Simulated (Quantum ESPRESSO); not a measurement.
# How biaxial strain moves the moments of TiAu

Wanted: the trend of the moments of TiAu with biaxial strain.

Program: Quantum ESPRESSO 7.5. Level of theory: PBE; plane waves with GBRV 1.5 PBE potentials, no spin-orbit coupling. Results are calculated unless marked as measured.

## (1) Set-up

It takes space group Pmma (No. 51, orthorhombic). The conventional cell has a = 4.615 Å, b = 2.955 Å, c = 4.948 Å, α = 90.00°, β = 90.00°, γ = 90.00°. Nearest to Ti lie 8 Au at 2.83 to 2.90 Å and 4 Ti at 2.91 to 2.96 Å. Au has 8 Ti at 2.83 to 2.90 Å and 4 Au at 2.89 to 2.96 Å nearest. Farther neighbours are not listed.

The cell comes from Materials Project 2023-11-01, a database of computed structures, and need not be the stable phase.

## (2) Biaxial 0.96, ferro ++

Lengths in the Cartesian xy plane scale by the factor; z is kept. Atoms keep their fractional places. Seeded atoms are those given a starting moment.

pw.in reads:

```
&CONTROL
  calculation = 'scf'
  prefix = 'pwscf'
  outdir = './tmp'
  pseudo_dir = './pseudo'
  disk_io = 'nowf'
  tprnfor = .true.
  tstress = .true.
/
&SYSTEM
  ibrav = 0
  celldm(1) = 8
  nat = 4
  ntyp = 2
  ecutwfc = 40
  ecutrho = 280
  nbnd = 33
  occupations = 'smearing'
  smearing = 'fd'
  degauss = 0.00367493
  nspin = 2
  starting_magnetization(1) = 0.0833
  starting_magnetization(2) = 0
/
&ELECTRONS
  conv_thr = 8d-09
  electron_maxstep = 150
  mixing_beta = 0.3
/
ATOMIC_SPECIES
Ti     47.8670 ti_pbe_v1.4.uspp.F.UPF
Au    196.9666 au_pbe_v1.uspp.F.UPF
CELL_PARAMETERS alat
   1.0465465121882    0.0000000000000    0.0000000000000
   0.0000000000000    0.6701409673233    0.0000000000000
   0.0000000000000    0.0000000000000    1.1686805710032
ATOMIC_POSITIONS crystal
Ti      0.2500000000    0.0000000000    0.8201905100
Ti      0.7500000000    0.0000000000    0.1798094900
Au      0.2500000000    0.5000000000    0.3241104800
Au      0.7500000000    0.5000000000    0.6758895200
K_POINTS automatic
6 10 6 0 0 0
```

On the command line:

```console
OMP_NUM_THREADS=1 mpirun -n 2 pw.x -nk 2 -in pw.in > pw.out
```

What it wrote:

```text
Program PWSCF v.7.5 starts

     Message from routine setup:
     using ibrav=0 with symmetry is DISCOURAGED, use correct ibrav instead

     K-points division:     npool     =       2
     Subspace diagonalization in iterative solution of the eigenvalue problem:

     bravais-lattice index     =            0
     lattice parameter (alat)  =       8.0000  a.u.
     unit-cell volume          =     419.6532 (a.u.)^3
     number of atoms/cell      =            4
     number of atomic types    =            2
     number of electrons       =        46.00
     number of Kohn-Sham states=           33
     kinetic-energy cutoff     =      40.0000  Ry
     charge density cutoff     =     280.0000  Ry
     scf convergence threshold =      8.0E-09
     mixing beta               =       0.3000
     number of iterations used =            8  plain     mixing
     Exchange-correlation= SLA  PW   PBE  PBE
                           (   1   4   3   4   0   0   0)

     celldm(1)=   8.000000  celldm(2)=   0.000000  celldm(3)=   0.000000
     celldm(4)=   0.000000  celldm(5)=   0.000000  celldm(6)=   0.000000

     crystal axes: (cart. coord. in units of alat)
               a(1) = (   1.046547   0.000000   0.000000 )
               a(2) = (   0.000000   0.670141   0.000000 )
               a(3) = (   0.000000   0.000000   1.168681 )

     reciprocal axes: (cart. coord. in units 2 pi/alat)
               b(1) = (  0.955524  0.000000  0.000000 )
               b(2) = (  0.000000  1.492223  0.000000 )
               b(3) = (  0.000000  0.000000  0.855666 )

     PseudoPot. # 1 for Ti read from file:
     ti_pbe_v1.4.uspp.F.UPF
     Pseudo is Ultrasoft + core correction, Zval = 12.0

     PseudoPot. # 2 for Au read from file:
     au_pbe_v1.uspp.F.UPF
     Pseudo is Ultrasoft + core correction, Zval = 11.0

     atomic species   valence    mass     pseudopotential
     Ti               12.00    47.86700     Ti( 1.00)
     Au               11.00   196.96660     Au( 1.00)

     Starting magnetic structure
     atomic species   magnetization
     Ti              0.083
     Au              0.000

      8 Sym. Ops., with inversion, found ( 4 have fractional translation)

   Cartesian axes

     site n.     atom                  positions (alat units)
         1        Ti     tau(   1) = (   0.2616366   0.0000000   0.9585407  )
         2        Ti     tau(   2) = (   0.7849099   0.0000000   0.2101399  )
         3        Au     tau(   3) = (   0.2616366   0.3350705   0.3787816  )
         4        Au     tau(   4) = (   0.7849099   0.3350705   0.7898990  )

     number of k points=    96  Fermi-Dirac smearing, width (Ry)=  0.0037
                       cart. coord. in units 2pi/alat
        k(    1) = (   0.0000000   0.0000000   0.0000000), wk =   0.0027778
        k(    2) = (   0.0000000   0.0000000   0.1426110), wk =   0.0055556
        k(    3) = (   0.0000000   0.0000000   0.2852219), wk =   0.0055556
        k(    4) = (   0.0000000   0.0000000  -0.4278329), wk =   0.0027778
        k(    5) = (   0.0000000   0.1492223   0.0000000), wk =   0.0055556
        [... 91 further k-points ...]

     Dense  grid:    33237 G-vectors     FFT dimensions: (  48,  30,  50)

     Smooth grid:    14321 G-vectors     FFT dimensions: (  36,  24,  40)

     Check: negative core charge=   -0.000003
     Generating pointlists ...
     new r_m :   0.2656 (alat units)  2.1247 (a.u.) for type    1
     new r_m :   0.2656 (alat units)  2.1247 (a.u.) for type    2

     Initial potential from superposition of free atoms

     starting charge      43.9997, renormalised to      46.0000

     negative rho (up, down):  1.496E-03 1.265E-03
     Starting wfcs are   38 randomized atomic wfcs

     Self-consistent Calculation

     iteration #  1     ecut=    40.00 Ry     beta= 0.30
     Davidson diagonalization with overlap
     ethr =  1.00E-02,  avg # of iterations =  3.0

     negative rho (up, down):  9.458E-04 9.469E-04

     total energy              =    -462.43575898 Ry
     estimated scf accuracy    <      16.19107459 Ry

     total magnetization       =     0.68 Bohr mag/cell
     absolute magnetization    =     1.22 Bohr mag/cell

     iteration #  2     ecut=    40.00 Ry     beta= 0.30
     Davidson diagonalization with overlap
     ethr =  1.00E-02,  avg # of iterations =  3.2

     negative rho (up, down):  1.081E-03 1.084E-03

     total energy              =    -468.43591247 Ry
     estimated scf accuracy    <       8.88143413 Ry

     total magnetization       =     0.13 Bohr mag/cell
     absolute magnetization    =     0.15 Bohr mag/cell

     [... further iterations left out ...]

     iteration # 21     ecut=    40.00 Ry     beta= 0.30
     Davidson diagonalization with overlap
     ethr =  1.78E-10,  avg # of iterations =  2.2

     negative rho (up, down):  7.411E-04 1.324E-03

     total energy              =    -468.57302237 Ry
     estimated scf accuracy    <       0.00000003 Ry

     total magnetization       =     1.51 Bohr mag/cell
     absolute magnetization    =     1.53 Bohr mag/cell

     iteration # 22     ecut=    40.00 Ry     beta= 0.30
     Davidson diagonalization with overlap
     ethr =  6.38E-11,  avg # of iterations =  3.7

     negative rho (up, down):  7.414E-04 1.324E-03

     Magnetic moment per site  (integrated on atomic sphere of radius R)
     atom   1 (R=0.266)  charge= 10.2833  magn=  0.5837
     atom   2 (R=0.266)  charge= 10.2833  magn=  0.5837
     atom   3 (R=0.266)  charge=  9.0656  magn=  0.0308
     atom   4 (R=0.266)  charge=  9.0656  magn=  0.0308

     End of self-consistent calculation

     Number of k-points >= 100: set verbosity='high' to print the bands.

     the Fermi energy is    16.8296 ev

!    total energy              =    -468.57302320 Ry
     estimated scf accuracy    <          7.9E-09 Ry
     smearing contrib. (-TS)   =      -0.00201250 Ry
     internal energy E=F+TS    =    -468.57101071 Ry

     The total energy is F=E-TS. E is the sum of the following terms:
     one-electron contribution =     -44.42707393 Ry
     hartree contribution      =      60.78501576 Ry
     xc contribution           =    -160.81751267 Ry
     ewald contribution        =    -324.11143987 Ry

     total magnetization       =     1.52 Bohr mag/cell
     absolute magnetization    =     1.54 Bohr mag/cell

     convergence has been achieved in  22 iterations

     negative rho (up, down):  7.414E-04 1.324E-03

     Forces acting on atoms (cartesian axes, Ry/au):

     atom    1 type  1   force =     0.00000000    0.00000000    0.00508179
     atom    2 type  1   force =     0.00000000    0.00000000   -0.00508179
     atom    3 type  2   force =     0.00000000    0.00000000   -0.00153740
     atom    4 type  2   force =     0.00000000    0.00000000    0.00153740

     Total force =     0.007508     Total SCF correction =     0.000089

     Computing stress (Cartesian axis) and pressure

     negative rho (up, down):  7.414E-04 1.324E-03
          total   stress  (Ry/bohr**3)                   (kbar)     P=      159.47
   0.00140413   0.00000000   0.00000000          206.55        0.00        0.00
   0.00000000   0.00105628   0.00000000            0.00      155.38        0.00
   0.00000000   0.00000000   0.00079177            0.00        0.00      116.47

=------------------------------------------------------------------------------=
   JOB DONE.
=------------------------------------------------------------------------------=
```

The job ended after 2.5 min (2 MPI ranks of Intel Xeon Platinum 8488C (Sapphire Rapids), shared host; peak memory 0.5 GiB).

Spin moment in the atom's sphere by atom:

| atom | spin moment in the atom's sphere (μB) |
| --- | --- |
| Ti1 | 0.584 |
| Ti2 | 0.584 |
| Au3 | 0.031 |
| Au4 | 0.031 |

Numbers from this step:

* smearing term TS: 0.02738 eV
* pressure: 15.95 GPa
* magnetization: 1.518 μB
* absolute magnetization: 1.541 μB
* final state: ferromagnetic

## (3) Biaxial 0.96, antiferro +-

pw.in: that of step 2 with these lines changed.

```diff
@@ -13,6 +13,6 @@
   nat = 4
-  ntyp = 2
+  ntyp = 3
   ecutwfc = 40
   ecutrho = 280
-  nbnd = 33
+  nbnd = 32
   occupations = 'smearing'
@@ -22,3 +22,4 @@
   starting_magnetization(1) = 0.0833
-  starting_magnetization(2) = 0
+  starting_magnetization(2) = -0.0833
+  starting_magnetization(3) = 0
 /
@@ -30,3 +31,4 @@
 ATOMIC_SPECIES
-Ti     47.8670 ti_pbe_v1.4.uspp.F.UPF
+Ti1    47.8670 ti_pbe_v1.4.uspp.F.UPF
+Ti2    47.8670 ti_pbe_v1.4.uspp.F.UPF
 Au    196.9666 au_pbe_v1.uspp.F.UPF
@@ -37,4 +39,4 @@
 ATOMIC_POSITIONS crystal
-Ti      0.2500000000    0.0000000000    0.8201905100
-Ti      0.7500000000    0.0000000000    0.1798094900
+Ti1     0.2500000000    0.0000000000    0.8201905100
+Ti2     0.7500000000    0.0000000000    0.1798094900
 Au      0.2500000000    0.5000000000    0.3241104800
```

What it wrote:

```text
     [... lines left out ...]
Program PWSCF v.7.5 starts
     [... lines left out ...]
     number of atoms/cell      =            4
     [... lines left out ...]
     number of electrons       =        46.00
     number of Kohn-Sham states=           32
     kinetic-energy cutoff     =      40.0000  Ry
     charge density cutoff     =     280.0000  Ry
     scf convergence threshold =      8.0E-09
     [... lines left out ...]
      4 Sym. Ops. (no inversion) found ( 2 have fractional translation)
     [... lines left out ...]
     number of k points=    96  Fermi-Dirac smearing, width (Ry)=  0.0037
     [... lines left out ...]
     iteration # 23     ecut=    40.00 Ry     beta= 0.30
     [... lines left out ...]
     Magnetic moment per site  (integrated on atomic sphere of radius R)
     atom   1 (R=0.266)  charge= 10.2830  magn= -0.0004
     atom   2 (R=0.266)  charge= 10.2830  magn=  0.0004
     atom   3 (R=0.266)  charge=  9.0634  magn= -0.0000
     atom   4 (R=0.266)  charge=  9.0635  magn=  0.0000
     [... lines left out ...]
     the Fermi energy is    16.8058 ev
!    total energy              =    -468.56962001 Ry
     estimated scf accuracy    <          3.5E-09 Ry
     smearing contrib. (-TS)   =      -0.00349369 Ry
     [... lines left out ...]
     total magnetization       =     0.00 Bohr mag/cell
     absolute magnetization    =     0.00 Bohr mag/cell
     convergence has been achieved in  23 iterations
     [... lines left out ...]
     Total force =     0.005931     Total SCF correction =     0.000029
     [... lines left out ...]
          total   stress  (Ry/bohr**3)                   (kbar)     P=      149.88
     [... lines left out ...]
```

Wall time 2.5 min (2 MPI ranks); peak memory 0.52 GiB.

Spin moment in the atom's sphere by atom:

| atom | spin moment in the atom's sphere (μB) |
| --- | --- |
| Ti1 | -0.0004 |
| Ti2 | 0.0004 |
| Au3 | 0.0000 |
| Au4 | 0.0000 |

Numbers from this step:

```yaml
smearing_term_ts: 0.04753 eV
pressure: 14.99 GPa
magnetization: 0 μB
absolute_magnetization: 0 μB
final_state: non-magnetic
```

## (4) Biaxial 0.96, no spin polarisation

pw.in: that of step 3 with these lines changed.

```diff
@@ -13,3 +13,3 @@
   nat = 4
-  ntyp = 3
+  ntyp = 2
   ecutwfc = 40
@@ -20,6 +20,2 @@
   degauss = 0.00367493
-  nspin = 2
-  starting_magnetization(1) = 0.0833
-  starting_magnetization(2) = -0.0833
-  starting_magnetization(3) = 0
 /
@@ -31,4 +27,3 @@
 ATOMIC_SPECIES
-Ti1    47.8670 ti_pbe_v1.4.uspp.F.UPF
-Ti2    47.8670 ti_pbe_v1.4.uspp.F.UPF
+Ti     47.8670 ti_pbe_v1.4.uspp.F.UPF
 Au    196.9666 au_pbe_v1.uspp.F.UPF
@@ -39,4 +34,4 @@
 ATOMIC_POSITIONS crystal
-Ti1     0.2500000000    0.0000000000    0.8201905100
-Ti2     0.7500000000    0.0000000000    0.1798094900
+Ti      0.2500000000    0.0000000000    0.8201905100
+Ti      0.7500000000    0.0000000000    0.1798094900
 Au      0.2500000000    0.5000000000    0.3241104800
```

What it wrote:

```text
     [... lines left out ...]
Program PWSCF v.7.5 starts
     [... lines left out ...]
     number of atoms/cell      =            4
     [... lines left out ...]
     number of electrons       =        46.00
     number of Kohn-Sham states=           32
     kinetic-energy cutoff     =      40.0000  Ry
     charge density cutoff     =     280.0000  Ry
     scf convergence threshold =      8.0E-09
     [... lines left out ...]
      8 Sym. Ops., with inversion, found ( 4 have fractional translation)
     [... lines left out ...]
     number of k points=    96  Fermi-Dirac smearing, width (Ry)=  0.0037
     [... lines left out ...]
     iteration # 16     ecut=    40.00 Ry     beta= 0.30
     [... lines left out ...]
     the Fermi energy is    16.8058 ev
!    total energy              =    -468.56962808 Ry
     estimated scf accuracy    <          4.3E-10 Ry
     smearing contrib. (-TS)   =      -0.00349367 Ry
     [... lines left out ...]
     convergence has been achieved in  16 iterations
     [... lines left out ...]
     Total force =     0.005905     Total SCF correction =     0.000076
     [... lines left out ...]
          total   stress  (Ry/bohr**3)                   (kbar)     P=      149.91
     [... lines left out ...]
```

Run time: 56 s. Hardware: 2 MPI ranks; peak memory 0.36 GiB.

Numbers from this step:

| Item | Value |
| --- | --- |
| smearing term TS | 0.04753 eV |
| pressure | 14.99 GPa |
| final state | non-magnetic (no spin polarisation) |

## (5) Biaxial 1.04, ferro ++

pw.in: that of step 4 with these lines changed.

```diff
@@ -16,3 +16,3 @@
   ecutrho = 280
-  nbnd = 32
+  nbnd = 33
   occupations = 'smearing'
@@ -20,2 +20,5 @@
   degauss = 0.00367493
+  nspin = 2
+  starting_magnetization(1) = 0.0833
+  starting_magnetization(2) = 0
 /
@@ -30,4 +33,4 @@
 CELL_PARAMETERS alat
-   1.0465465121882    0.0000000000000    0.0000000000000
-   0.0000000000000    0.6701409673233    0.0000000000000
+   1.1337587215372    0.0000000000000    0.0000000000000
+   0.0000000000000    0.7259860479336    0.0000000000000
    0.0000000000000    0.0000000000000    1.1686805710032
```

What it wrote:

```text
     [... lines left out ...]
Program PWSCF v.7.5 starts
     [... lines left out ...]
     number of atoms/cell      =            4
     [... lines left out ...]
     number of electrons       =        46.00
     number of Kohn-Sham states=           33
     kinetic-energy cutoff     =      40.0000  Ry
     charge density cutoff     =     280.0000  Ry
     scf convergence threshold =      8.0E-09
     [... lines left out ...]
      8 Sym. Ops., with inversion, found ( 4 have fractional translation)
     [... lines left out ...]
     number of k points=    96  Fermi-Dirac smearing, width (Ry)=  0.0037
     [... lines left out ...]
     iteration # 18     ecut=    40.00 Ry     beta= 0.30
     [... lines left out ...]
     Magnetic moment per site  (integrated on atomic sphere of radius R)
     atom   1 (R=0.282)  charge= 10.3575  magn=  0.8263
     atom   2 (R=0.282)  charge= 10.3575  magn=  0.8263
     atom   3 (R=0.282)  charge=  9.4306  magn=  0.0325
     atom   4 (R=0.282)  charge=  9.4306  magn=  0.0325
     [... lines left out ...]
     the Fermi energy is    13.6703 ev
!    total energy              =    -468.58599545 Ry
     estimated scf accuracy    <          6.3E-09 Ry
     smearing contrib. (-TS)   =      -0.00231441 Ry
     [... lines left out ...]
     total magnetization       =     2.08 Bohr mag/cell
     absolute magnetization    =     2.11 Bohr mag/cell
     convergence has been achieved in  18 iterations
     [... lines left out ...]
     Total force =     0.012851     Total SCF correction =     0.000227
     [... lines left out ...]
          total   stress  (Ry/bohr**3)                   (kbar)     P=      -74.94
     [... lines left out ...]
```

The job ended after 2.5 min (2 MPI ranks; peak memory 0.4 GiB; 5 min of CPU time).

Numbers from this step:

```yaml
smearing_term_ts: 0.03149 eV
pressure: -7.494 GPa
magnetization: 2.077 μB
absolute_magnetization: 2.106 μB
final_state: ferromagnetic
largest_moment: 0.8263 μB
```

## (6) What a mistake does

As a test, an input with a fault in it is run.

pw.in: that of step 5 with these lines changed.

```diff
@@ -11,3 +11,2 @@
   ibrav = 0
-  celldm(1) = 8
   nat = 4
@@ -23,6 +22,5 @@
   starting_magnetization(2) = 0
-/
 &ELECTRONS
   conv_thr = 8d-09
-  electron_maxstep = 150
+  electron_maxstep = 60
   mixing_beta = 0.3
@@ -32,6 +30,6 @@
 Au    196.9666 au_pbe_v1.uspp.F.UPF
-CELL_PARAMETERS alat
-   1.1337587215372    0.0000000000000    0.0000000000000
-   0.0000000000000    0.7259860479336    0.0000000000000
-   0.0000000000000    0.0000000000000    1.1686805710032
+CELL_PARAMETERS angstrom
+   4.6150713700    0.0000000000    0.0000000000
+   0.0000000000    2.9551944000    0.0000000000
+   0.0000000000    0.0000000000    4.9475130000
 ATOMIC_POSITIONS crystal
```

What it wrote:

```text
     [... lines left out ...]
Program PWSCF v.7.5 starts
     Error in routine  read_namelists (1):
      bad line in namelist &system: "&ELECTRONS" (error could be in the previous line)
 %%%%%%%%%%%%%%%%%%%%%%%%%%%%%%%%%%%%%%%%%%%%%%%%%%%%%%%%%%%%%%%%%%%%%%%%%%%%%%
     stopping ...
```

The job ended after 0.63 s (2 MPI ranks; peak memory 0.05 GiB).

The program refused the input before any cycle.

The program's message: “read_namelists (1): bad line in namelist &system: "&ELECTRONS" (error could be in the previous line)”

The fault put into the input: a namelist without its slash.

## (7) All points

The runs not shown differ from these in the moved quantity alone.

Weakly magnetic means a largest site moment between 0.06 and 0.15 μB, which need not be converged. States, by row:

| biaxial | ferro ++ | antiferro +- | no spin polarisation |
| --- | --- | --- | --- |
| 0.96 | ferromagnetic | non-magnetic | non-magnetic |
| 0.98 | ferromagnetic | non-magnetic | non-magnetic |
| 1 | ferromagnetic | non-magnetic | non-magnetic |
| 1.02 | ferromagnetic | weakly magnetic | non-magnetic |
| 1.04 | ferromagnetic | antiferromagnetic | non-magnetic |

Largest site moment against biaxial:

| biaxial (factor) | ferro ++ (μB) | antiferro +- (μB) |
| --- | --- | --- |
| 0.9600 | 0.584 | 4.2e-4 |
| 0.9800 | 0.663 | 5.6e-4 |
| 1.0000 | 0.725 | 0.00232 |
| 1.0200 | 0.778 | 0.110 |
| 1.0400 | 0.826 | 0.415 |

Table of energy less that of the parallel start by biaxial; values in meV a seeded atom:

| biaxial (factor) | antiferro +- | no spin polarisation |
| --- | --- | --- |
| 0.9600 | 23.2 | 23.1 |
| 0.9800 | 35.4 | 35.4 |
| 1.0000 | 48.4 | 48.4 |
| 1.0200 | 61.7 | 61.7 |
| 1.0400 | 73.0 | 75.7 |

The energy over the lowest by biaxial; values in meV an atom:

| biaxial (factor) | ferro ++ | antiferro +- | no spin polarisation |
| --- | --- | --- | --- |
| 0.9600 | 76.6 | 88.2 | 88.2 |
| 0.9800 | 21.9 | 39.6 | 39.6 |
| 1.0000 | 0 | 24.2 | 24.2 |
| 1.0200 | 5.31 | 36.2 | 36.1 |
| 1.0400 | 32.5 | 69.0 | 70.4 |

## (8) Outcome

```
moment, parallel start       : 0.584 to 0.826 μB
states met from these starts : antiferromagnetic, ferromagnetic, non-magnetic and weakly magnetic
```

**Reading.** The moment of the parallel start goes from 0.584 μB at 0.96 to 0.826 μB at 1.04. The net moment of the cell goes from 1.52 to 2.08 μB. The radius of the spheres follows the nearest distance, so part of the change of the site moments is the spheres'. Some or all runs of the second start lost their moments or typed signs, and their energies are those of the state reached. The largest moment of the start antiferro +- lies between 4.2e-4 and 0.415 μB. The start antiferro +- lies over the parallel one at every finished point, by 23.2 to 73.0 meV a seeded atom.

[Logs and program files are shortened in this print: banners, set-up blocks, solver, clock and traceback lines can be left out without a mark of their own.]

[Logs are printed without paths, hosts, clocks, repeated set-up lines and the standing remarks that a program may print on its own settings, such as how far it seeks lower states.]

[Hosts, paths, dates, database ids (printed as entryN), source tags and the programs' standing remarks are cut or masked in the printed files.]

[Where a cell is said to come from a database of computed structures, the database is the Materials Project.]
